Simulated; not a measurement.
# Calculated records

```
! title: Phonon-limited resistivity of LaNi2P2 (I4/mmm)
! method: DFT PBEsol, scalar-relativistic, plane waves, PAW
! program: unnamed code
! settings of one run: cutoff 420 eV, 12×12×12 k-mesh, Methfessel-Paxton occupations, smearing width 0.2 eV, 20×20×20 scattering mesh, 4×4×4 q-mesh
! cost: 6 runs, 6.7 min in all on 1 × NVIDIA GB200 with 16 threads of Arm Neoverse V2, shared host (the runs of this entry)
! notes: This run has no spin polarisation, although Ni can carry a moment. By the run’s own test, which takes the component that moves most, the resistivity at 300 K moves by 7 % between its two finest scattering meshes, so it is not converged. In the run quoted no mode is imaginary at the wavevectors of the 4×4×4 mesh; wavevectors off that mesh are interpolated. Only scattering by harmonic phonons counts; impurities, grain boundaries and thermal expansion are left out.
! run: PBEsol, q 4×4×4, k 12×12×12, scattering 20×20×20
! coupling constant λ: 0.337
! log mean phonon energy ħω_log: 16.9 meV
! states at the Fermi level: 0.942 states/eV/spin/cell
! resistivity at 300 K: 28.4, 28.4, 17.2 μΩ cm (xx, yy, zz)
! Drude plasma energy: 3.82, 3.82, 4.42 eV (xx, yy, zz)
! resistivity times mean free path: 17.0, 17.0, 12.6 × 10⁻¹⁶ Ω m² (xx, yy, zz)
! Hall coefficient at 300 K: 34, 34, 54 (field along x, y, z) × 10⁻¹¹ m³/C
! change between its two finest scattering meshes: λ 1 %, resistivity at 300 K 7 %
! time of that run: 4.8 min
CELL_PARAMETERS angstrom
-1.97979 1.97979 4.75617
1.97979 -1.97979 4.75617
1.97979 1.97979 -4.75617
ATOMIC_POSITIONS crystal
La 0.00000 0.00000 0.00000
Ni 0.75000 0.25000 0.50000
Ni 0.25000 0.75000 0.50000
P 0.36926 0.36926 0.00000
P 0.63074 0.63074 0.00000
```

```
! title: Electron–phonon scattering in LaSi3Ir (I4mm)
! method: DFT PBEsol, scalar-relativistic, plane waves, PAW
! program: unnamed code
! settings of one run: cutoff 420 eV, 12×12×12 k-mesh, Methfessel-Paxton occupations, smearing width 0.2 eV, 20×20×20 scattering mesh, 4×4×4 q-mesh
! cost: 5 runs, 6 min in all on 1 × NVIDIA GB200 with 16 threads of Arm Neoverse V2, shared host (the runs of this entry)
! notes: The program’s warnings: phonon interpolation lacks quadrupole term. No spin–orbit coupling, which matters for Ir. By the run’s own test, which takes the component that moves most, the resistivity at 300 K moves by 7 % between its two finest scattering meshes, so it is not converged. In the run quoted no mode is imaginary at the wavevectors of the 4×4×4 mesh; wavevectors off that mesh are interpolated. Only scattering by harmonic phonons counts; impurities, grain boundaries and thermal expansion are left out.
! run: PBEsol, q 4×4×4, k 12×12×12, scattering 20×20×20
! coupling constant λ: 0.373
! log mean phonon energy ħω_log: 21.8 meV
! states at the Fermi level: 0.812 states/eV/spin/cell
! resistivity at 300 K: 25.2, 25.2, 24.4 μΩ cm (xx, yy, zz)
! Drude plasma energy: 3.97, 3.97, 3.91 eV (xx, yy, zz)
! resistivity times mean free path: 19, 19, 18.8 × 10⁻¹⁶ Ω m² (xx, yy, zz)
! Hall coefficient at 300 K: 7.1, 7.1, 42 (field along x, y, z) × 10⁻¹¹ m³/C
! change between its two finest scattering meshes: λ 10 %, resistivity at 300 K 7 %
! time of that run: 4.3 min
CELL_PARAMETERS angstrom
-2.12736 2.12736 4.90594
2.12736 -2.12736 4.90594
2.12736 2.12736 -4.90594
ATOMIC_POSITIONS crystal
La 0.99875 0.99875 0.00000
Si 0.76238 0.26238 0.50000
Si 0.26238 0.76238 0.50000
Si 0.41234 0.41234 0.00000
Ir 0.65366 0.65366 0.00000
```

```
! title: Phonon-limited resistivity of BeAu (P2_13)
! method: DFT PBEsol, scalar-relativistic, plane waves, PAW
! program: unnamed code
! settings of one run: cutoff 420 eV, 9×9×9 k-mesh, Methfessel-Paxton occupations, smearing width 0.2 eV, 12×12×12 scattering mesh, 3×3×3 q-mesh
! cost: 5 runs, 2.8 min in all on 1 × NVIDIA GB200 with 16 threads of Arm Neoverse V2, shared host (the runs of this entry)
! notes: The program’s warnings: image ties in doubt and phonon interpolation lacks quadrupole term. No spin–orbit coupling, which matters for Au. By the run’s own test, which takes the component that moves most, the resistivity at 300 K moves by 8 % between its two finest scattering meshes, so it is not converged. In the run quoted no mode is imaginary at the wavevectors of the 3×3×3 mesh; wavevectors off that mesh are interpolated. Only scattering by harmonic phonons counts; impurities, grain boundaries and thermal expansion are left out.
! run: PBEsol, q 3×3×3, k 9×9×9, scattering 12×12×12
! coupling constant λ: 0.682
! log mean phonon energy ħω_log: 21.8 meV
! states at the Fermi level: 1.32 states/eV/spin/cell
! resistivity at 300 K: 21.6 μΩ cm
! Drude plasma energy: 5.45 eV
! resistivity times mean free path: 12.4 × 10⁻¹⁶ Ω m²
! Hall coefficient at 300 K: -16 × 10⁻¹¹ m³/C
! change between its two finest scattering meshes: λ 38 %, resistivity at 300 K 8 %
! time of that run: 1.9 min
CELL_PARAMETERS angstrom
4.66045 0.00000 0.00000
0.00000 4.66045 0.00000
0.00000 0.00000 4.66045
ATOMIC_POSITIONS crystal
Be 0.84598 0.84598 0.84598
Be 0.65402 0.15402 0.34598
Be 0.34598 0.65402 0.15402
Be 0.15402 0.34598 0.65402
Au 0.15415 0.15415 0.15415
Au 0.34585 0.84585 0.65415
Au 0.65415 0.34585 0.84585
Au 0.84585 0.65415 0.34585
```

[Logs are printed without paths, hosts, clocks, repeated set-up lines and the standing remarks that a program may print on its own settings, such as how far it seeks lower states.]

[Hosts, paths, dates, database ids (printed as entryN), source tags and the programs' standing remarks are cut or masked in the printed files.]
